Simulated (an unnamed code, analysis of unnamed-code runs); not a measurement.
## V_Se-H in monolayer PtSe2: energy, spin and levels

We look for the structure, spin, formation energy and gap states of neutral V_Se-H in monolayer PtSe2. Model: a cell of 27 host atoms with 1 Se taken out and 1 H put in.

Program: the unnamed code. Level of theory: plane-wave PAW DFT, PBEsol; supercells relaxed in a periodic cell with vacuum, the primitive cell and the final single points with the Coulomb interaction cut along the normal. Results are calculated unless marked as measured.

The database entry behind the starting cell has ideal inner coordinates that were not refined, so it need not match the best structure at ambient conditions.

## Step 1: The structure

The cell holds 27 atoms: 9 Pt, 17 Se and 1 H. Its edges and angles: a = 11.104 Å, b = 11.104 Å, c = 32.000 Å, α = 90.0°, β = 90.0°, γ = 120.0°. It derives from PtSe2 (PtSe2 monolayer (from P-3m1)), repeated 3×3×1. Vacuum lies along c. Nearest the centre at fractional (0.556, 0.444, 0.460): H27 at 0.79 Å, Pt21 at 2.48 Å, Pt10 at 2.48 Å, Pt13 at 2.48 Å, Se22 at 3.34 Å, Se25 at 3.34 Å, Se14 at 3.34 Å, Se23 at 3.70 Å.

As a file:

```xyz
27
Lattice="11.1039 0.0000 0.0000 -5.5520 9.6163 0.0000 0.0000 0.0000 32.0000" Properties=species:S:1:pos:R:3
Pt    0.0000    2.1369   16.0000
Se    0.0000    0.0000   17.2950
Se    1.8507    1.0685   14.7050
Pt   -1.8507    5.3424   16.0000
Se   -1.8507    3.2054   17.2950
Se    0.0000    4.2739   14.7050
Pt   -3.7013    8.5478   16.0000
Se   -3.7013    6.4108   17.2950
Se   -1.8507    7.4793   14.7050
Pt    3.7013    2.1369   16.0000
Se    3.7013    0.0000   17.2950
Se    5.5520    1.0685   14.7050
Pt    1.8507    5.3424   16.0000
Se    1.8507    3.2054   17.2950
Pt    0.0000    8.5478   16.0000
Se    0.0000    6.4108   17.2950
Se    1.8507    7.4793   14.7050
Pt    7.4026    2.1369   16.0000
Se    7.4026    0.0000   17.2950
Se    9.2533    1.0685   14.7050
Pt    5.5520    5.3424   16.0000
Se    5.5520    3.2054   17.2950
Se    7.4026    4.2739   14.7050
Pt    3.7013    8.5478   16.0000
Se    3.7013    6.4108   17.2950
Se    5.5520    7.4793   14.7050
H     4.2909    4.6143   15.1377
```

The cell's shortest repeat is 11.1 Å.

## Step 2: The perfect sheet

One layer is cut from the bulk crystal and relaxed, atoms and in-plane cell, with the Coulomb interaction cut along the normal so that the layer doesn't feel its images.

cell/input.yaml

```yaml
crystal:
  lattice:
    - [3.724, 0.0, 0.0]
    - [-1.862, 3.225079, 0.0]
    - [0.0, 0.0, 26.531]
  atoms:
    - { symbol: Pt, position: [0.3333333, 0.6666667, 0.5] }
    - { symbol: Se, position: [0.0, 0.0, 0.5476989] }
    - { symbol: Se, position: [0.6666667, 0.3333333, 0.4523011] }
  periodic: [true, true, false]
basis:
  ecutwfc: 420
  xc_grid: 2
hamiltonian:
  xc: pbesol
kpoints:
  mp_grid: { grid: [10, 10, 1] }
scf:
  occupations: { method: fermi_dirac, width: 0.02 }
  max_iter: 60
relax:
  f_tol: 0.005
  max_steps: 60
  cell: {}
output:
  forces: true
checkpoint:
  write: "../cell.run"
  compress: false
  write_wavefunctions: false
  write_every: 100000
```

On the command line:

```
$ dft run input.yaml --threads 4 --pin off --max-ram 9420MiB --backend cpu --events-out ev --progress --plain --runs-dir out
```

Numbers of over 12 decimals in the logs are rounded to 6 here.

Output:

```text
[... repeated set-up lines and file paths are left out, and long positions are rounded to six places ...]
Warning: crystal.periodic: the lattice vector that does not repeat stood 0.000° off the slab's normal, 26.531 Å along it as the deck builds it. [...]
crystal.periodic: the lattice vector that does not repeat stood 0.000° off the slab's normal, 26.531 Å along it as the deck builds it. [...]
Engine: dft, aarch64-unknown-linux-gnu
Pseudopotentials: kind: paw
Pseudopotential: Pt, paw, valence charge 18, recommended cutoff 420 eV (normal), Pt.paw
Pseudopotential: Se, paw, valence charge 16, recommended cutoff 420 eV (normal), Se.paw
Functional definition: PBEsol
  exchange = pbesol_x
  correlation = pbesol_c
Crystal: 3 atoms, lattice volume = 346.638 Å³
Basis set: ecut = 420 eV, 6817 PW (Γ), exchange–correlation on 50×50×400 points (8 copies of the dense FFT grid, shifted against one another)
Bands: 30, of which v1, the nominal top of the filled ones, is band 25 counted from 1 (24 counted from 0)
Symmetry: 12 space group operations
Space group: P-3m1 (ITA 164), of the structure as read, at distance tolerance 7.0e-5 Å
k-points: 14 of 100
Non-local potential: Pt, projectors of the file, l = 0: 3, l = 1: 2, l = 2: 2, l = 3: 1
Non-local potential: Se, projectors of the file, l = 0: 2, l = 1: 2, l = 2: 3, l = 3: 1
PAW form: soft (Blöchl's): semilocal exchange-correlation on the pseudo side does not see the compensation charge
PAW frozen core: Pt, regenerated for the run's functional, and the local potential with it (the file was generated under x = pbe(κ = 0.804, μ = 0.219515), c = pbe(β = 0.066725))
PAW frozen core: Se, regenerated for the run's functional, and the local potential with it (the file was generated under x = pbe(κ = 0.804, μ = 0.219515), c = pbe(β = 0.066725))
PAW one-centre angular grid: Pt, 590 points (default); XC on 64 Gauss nodes
PAW one-centre angular grid: Se, 590 points (default); XC on 64 Gauss nodes
Initial density: superposition of atomic densities (neutral atoms: chi_scale 0, normalization atom), corrected by the library's trained network
Initial wavefunctions: pseudopotential atomic-orbital guess
Functional: x = pbesol(κ = 0.804, μ = 0.123457), c = pbesol(β = 0.046)
SCF iter   1: F=—  HF=-23233.341665 eV  |F-HF|=—  |Δ(HF+E_count)|=         —  Δρ=1.62e-3  dr2=8.40e-3  ethr=1.77e-3  ⟨swp⟩=14.9  Hψ=2815  notcnv=0
preconditioner: auto → Resta (q_TF=auto, 1.976 Å⁻¹)  ε∞=2.0  [insulator: Δε(μ)=1.493 eV  Ē_g=9.555 eV  σ=0.020 eV  W_gap=1.00  n_scr=36 (ndim 8)  ℏωp=9.4 eV  f_vac=0.787  D(μ)=0.00/eV (n_scr^D=0)  ε∞_Penn≈2.0  vacuum switching on, ρ_ref=6.6e-3 e/Å³]
[...]
relax step   1: F+E_penalty+E_count = -23233.33506041 eV  Δ(F+E_penalty+E_count) = +0.000e0 eV  max|allowed force component| = 1.975e-1 eV/Å  Δτ_max = 0.0000 Å  P = -0.033 N/m  Ω = 346.638 Å³  fix = [c, alpha, beta]  reactions: c -0.000 N/m  (7 SCF iters, dr2 threshold 1.00e-7 eV, accepted)
[...]
relax step   2: F+E_penalty+E_count = -23233.33724602 eV  Δ(F+E_penalty+E_count) = -2.186e-3 eV  max|allowed force component| = 2.196e-1 eV/Å  Δτ_max = 0.0495 Å  P = -0.574 N/m  Ω = 341.830 Å³  energy of the carried Pulay correction = +1.753e-4 eV  fix = [c, alpha, beta]  reactions: c -0.000 N/m  (7 SCF iters, dr2 threshold 3.00e-7 eV, accepted)
[...]
relax step   5: F+E_penalty+E_count = -23233.34113213 eV  Δ(F+E_penalty+E_count) = +1.556e-4 eV  max|allowed force component| = 1.390e-3 eV/Å  Δτ_max = 0.0000 Å  P = -0.030 N/m  Ω = 342.425 Å³  fix = [c, alpha, beta]  reactions: c -0.000 N/m  stress off target by 3.03e-2 N/m on what of the cell is left free  SCF on the basis re-selected at this cell (its energy is not comparable with the rows above)  (6 SCF iters)
basis re-selected at this cell: Δ(F+E_penalty+E_count) = +1.556e-4 eV, ΔP = +0.000 N/m vs the last step (what re-selecting the basis moved, of the pressure what is left beyond the Pulay correction that the steps carried, after the strain that the cell walked [...]
SCF converged after 6 iterations
Free energy (F): -23233.341132 eV
Harris-Foulkes:  -23233.341132 eV  (|F-HF|=1.46e-10)
Internal energy: -23233.341132 eV  (E = F + TS)
E sigma→0 (E₀):  -23233.341132 eV
Fermi energy:    -5.002470 eV
--- Per-component energies (eV) ---
  E_band       = -1852.650938
  E_kinetic    = 874.442880
  E_local      = -119240.572259  (includes V_loc(G=0)·N_el)
  E_nonlocal   = -981.594882
  E_hartree    = 58925.556595
  E_xc         = -466.688711
  E_vxc        = -498.146734  (∫ρ·V_xc dr)
  E_paw        = -13053.181658  (= ΣΔE_a)
  E_vpaw       = 142.107833  (= ΣTr[D̂ρ^β])
  E_aug_tail   = -0.000992  (compensation charges beyond the density's cutoff)
  E_ewald      = 50706.394013
  E_core_change = 2.303882  (= ΣΔE_core)
  E_smearing   = -0.000000  (= −TS)
  E_closure    = 0.000000  (closes the sum)
  Σ components = -23233.341132   (vs F -23233.341132, Δ=0.00e0)
--- Forces (eV/Å), atoms counted from 1 ---
  atom   1  Pt     0.00000000     0.00000000     0.00000000
  atom   2  Se    -0.00000000     0.00000000    -0.00139028
  atom   3  Se     0.00000000    -0.00000000     0.00139028
  max |Σ_I F_I| component: 0.00e0 eV/Å
--- 2D stress c σ (N/m, compression-positive) ---
       -0.030253      -0.000000      -0.000000
       -0.000000      -0.030253       0.000000
       -0.000000       0.000000      -0.000000
  P = ½ c Tr σ = -0.0303 N/m
--- Relaxed structure (4 steps of the walk, 4 accepted, 1 SCFs on fresh bases) ---
  F+E_penalty+E_count = -23233.34113213 eV   max|allowed force component| = 1.390e-3 eV/Å   (the final SCF, on the basis selected at the relaxed cell)
  cell:  # Å, volume = 342.4254 Å³
    - [3.701302, 0, 0]
    - [-1.850651, 3.205421, 0]
    - [0, 0, 28.861998]
  atoms:
    - { symbol: Pt, position: [0.333333, 0.666667, 0.459618] }
    - { symbol: Se, position: [5.856741052821881e-19, 0, 0.504486] }
    - { symbol: Se, position: [0.666667, 0.333333, 0.414751] }
```

The job ended after 11 s (4 threads of Arm Neoverse V1, shared host; peak memory 0.69 GiB; 40 s of CPU time).

The in-plane vectors went from 3.724 and 3.724 Å, as in the bulk, to 3.701 and 3.701 Å; the layer is 2.59 Å thick between its outer atoms.

## Step 3: Does the sheet stay flat and symmetric?

The defect-free supercell is relaxed from atoms displaced by 0.08 Å at random. A buckling or a charge-density wave of the sheet itself would otherwise be counted to the defect.

pristine.relax/input.yaml

```yaml
crystal:
  lattice:
    - [11.1039046661, 0.0, 0.0]
    - [-5.5519523331, 9.6162635221, 0.0]
    - [0.0, 0.0, 15.0]
  atoms:
    - { symbol: Pt, position: [0.1111111111, 0.2222222222, 0.5] }
    - { symbol: Se, position: [0.0, 0.0, 0.58633115] }
    - { symbol: Se, position: [0.2222222222, 0.1111111111, 0.41366885] }
    - { symbol: Pt, position: [0.1111111111, 0.5555555556, 0.5] }
[... 17 atom lines left out ...]
    - { symbol: Pt, position: [0.7777777778, 0.5555555556, 0.5] }
    - { symbol: Se, position: [0.6666666667, 0.3333333333, 0.58633115] }
    - { symbol: Se, position: [0.8888888889, 0.4444444444, 0.41366885] }
    - { symbol: Pt, position: [0.7777777778, 0.8888888889, 0.5] }
    - { symbol: Se, position: [0.6666666667, 0.6666666667, 0.58633115] }
    - { symbol: Se, position: [0.8888888889, 0.7777777778, 0.41366885] }
basis:
  ecutwfc: 420
  xc_grid: 2
hamiltonian:
  xc: pbesol
kpoints:
  mp_grid: { grid: [2, 2, 1] }
scf:
  occupations: { method: fermi_dirac, width: 0.01 }
  max_iter: 60
output:
  forces: true
relax:
  f_tol: 0.015
  max_steps: 100
  random_displacement: { amplitude: 0.08, seed: 2547 }
```

Output:

```text
[...]
Crystal: 27 atoms, lattice volume = 1601.671 Å³
Basis set: ecut = 420 eV, 31365 PW (Γ), exchange–correlation on 150×150×216 points (8 copies of the dense FFT grid, shifted against one another)
Bands: 270, of which v1, the nominal top of the filled ones, is band 225 counted from 1 (224 counted from 0)
Symmetry: 1 space group operations
k-points: 4
[...]
SCF iter   1: F=—  HF=-209098.917243 eV  |F-HF|=—  |Δ(HF+E_count)|=         —  Δρ=2.47e-3  dr2=9.87e-2  ethr=1.77e-3  ⟨swp⟩=7.8  Hψ=3802  notcnv=0  defer=107
[...]
SCF iter   8: F=-209098.893949 eV  HF=-209098.893947 eV  |F-HF|=1.51e-6  |Δ(HF+E_count)|=   4.02e-6  Δρ=9.69e-6  dr2=1.81e-6  ethr=1.25e-9  ⟨swp⟩=4.0  Hψ=3139  notcnv=0
SCF 1 converged in 8 iterations: F = -209098.893949 eV  dr2 = 1.81e-6
[...]
- { symbol: Pt, position: [0.112131, 0.555726, 0.500341] }
    - { symbol: Se, position: [0.001029, 0.333500, 0.586588] }
    - { symbol: Se, position: [0.223230, 0.444620, 0.414073] }
    - { symbol: Pt, position: [0.112127, 0.889057, 0.500326] }
    - { symbol: Se, position: [0.001012, 0.666839, 0.586584] }
    - { symbol: Se, position: [0.223235, 0.777937, 0.414084] }
    - { symbol: Pt, position: [0.445467, 0.222396, 0.500320] }
    - { symbol: Se, position: [0.334353, 0.000179, 0.586575] }
    - { symbol: Se, position: [0.556586, 0.111284, 0.414080] }
    - { symbol: Pt, position: [0.445459, 0.555728, 0.500317] }
[...]
- { symbol: Pt, position: [0.445462, 0.889061, 0.500330] }
[...]
- { symbol: Pt, position: [0.778802, 0.222393, 0.500339] }
[...]
- { symbol: Pt, position: [0.778795, 0.555723, 0.500325] }
    - { symbol: Se, position: [0.667680, 0.333505, 0.586580] }
    - { symbol: Se, position: [0.889917, 0.444611, 0.414087] }
    - { symbol: Pt, position: [0.778794, 0.889056, 0.500318] }
    - { symbol: Se, position: [0.667680, 0.666834, 0.586566] }
    - { symbol: Se, position: [0.889909, 0.777943, 0.414070] }
[key lines of the parts left out:]
SCF converged after 7 iterations
Free energy (F): -209100.060348 eV
Fermi energy:    1.188792 eV
```

The job ended after 2.2 min (4 threads; peak memory 6.5 GiB).

A first try of the k-points missed the dense mesh's energy by 35 meV an atom, so the mesh was refined. At a 2×2×1 Γ-centred mesh the symmetric supercell lies within 1 meV an atom of the primitive cell's dense mesh.

It returns to the energy of the symmetric cell, so the symmetric sheet is kept as the host.

## Step 4: Band edges against the vacuum level

With the interaction cut along the normal, the potential far from the sheet is the zero of energy, so band edges and defect states of different cells share one scale, as long as a cell has no dipole along the normal.

host/input.yaml

```yaml
crystal:
  lattice:
    - [3.7013015554, 0.0, 0.0]
    - [-1.8506507777, 3.205421174, 0.0]
    - [0.0, 0.0, 32.0]
  atoms:
    - { symbol: Pt, position: [0.3333333333, 0.6666666667, 0.5] }
    - { symbol: Se, position: [0.0, 0.0, 0.5404677266] }
    - { symbol: Se, position: [0.6666666667, 0.3333333333, 0.4595322734] }
  periodic: [true, true, false]
basis:
  ecutwfc: 420
  xc_grid: 2
hamiltonian:
  xc: pbesol
kpoints:
  mp_grid: { grid: [6, 6, 1] }
  band_path: { path: [VBM, CBM], npoints: 1 }
scf:
  occupations: { method: fixed }
  max_iter: 60
output:
  forces: true
  eigenvalues: true
  write_potential: true
  volumetric_format: npy
```

Output:

```text
[...]
Crystal: 3 atoms, lattice volume = 379.655 Å³
Basis set: ecut = 420 eV, 7451 PW (Γ), exchange–correlation on 50×50×432 points (8 copies of the dense FFT grid, shifted against one another)
Bands: 30, of which v1, the nominal top of the filled ones, is band 25 counted from 1 (24 counted from 0)
Symmetry: 12 space group operations
[...]
k-points: 7 of 36
[...]
SCF iter   1: F=—  HF=-23233.347182 eV  |F-HF|=—  |Δ(HF+E_count)|=         —  Δρ=1.50e-3  dr2=7.49e-3  ethr=1.77e-3  ⟨swp⟩=6.7  Hψ=920  notcnv=0  defer=21
[...]
SCF iter   6: F=-23233.340027 eV  HF=-23233.340027 eV  |F-HF|=1.15e-7  |Δ(HF+E_count)|=   2.87e-6  Δρ=3.65e-6  dr2=6.48e-8  ethr=2.00e-10  ⟨swp⟩=30.3  Hψ=2696  notcnv=0
SCF 1 converged in 6 iterations: F = -23233.340027 eV  dr2 = 6.48e-8
[...]
NSCF: frozen V_eff on 7 k-points
[...]
WARN: The input density's exchange-correlation potential varies sharply where the density is thin. Do not read a vacuum level from v_tot or v_xc, or from such a field of the output density. [...]
SCF converged after 6 iterations
Free energy (F): -23233.340027 eV
[...]
Internal energy: -23233.340027 eV  (E = F + TS)
E sigma→0 (E₀):  -23233.340027 eV
Fermi energy:    -5.745369 eV
[...]
--- Forces (eV/Å), atoms counted from 1 ---
  atom   1  Pt     0.00000000     0.00000000     0.00000000
  atom   2  Se    -0.00000000    -0.00000000    -0.01440357
  atom   3  Se     0.00000000     0.00000000     0.01440357
  max |Σ_I F_I| component: 1.16e-18 eV/Å
--- Band table (eV; the first three rows and the last of 7) ---
[...]
[... further k-points left out ...]
  ° read free of the cell's end (the report's vacuum.weakly_bound_levels)
```

The job ended after 6.2 s (4 threads; peak memory 0.67 GiB).

The column dr2 measures how far the density is from self-consistency, as an energy; F and HF (Harris–Foulkes) agree once it is small.

The band edges were searched for over the zone, on the density of this mesh. The valence top lies 5.74 eV and the conduction bottom 4.35 eV below the vacuum level: a gap of 1.39 eV.

[end of part 1 of 3]

[Logs are printed without paths, hosts, clocks, repeated set-up lines and the standing remarks that a program may print on its own settings, such as how far it seeks lower states.]

[Hosts, paths, dates, database ids (printed as entryN), source tags and the programs' standing remarks are cut or masked in the printed files.]

[Maps of the electrostatic potential energy from the unnamed code leave out the sawtooth potential of an applied field or a dipole correction, so their vacuum need not be flat.]
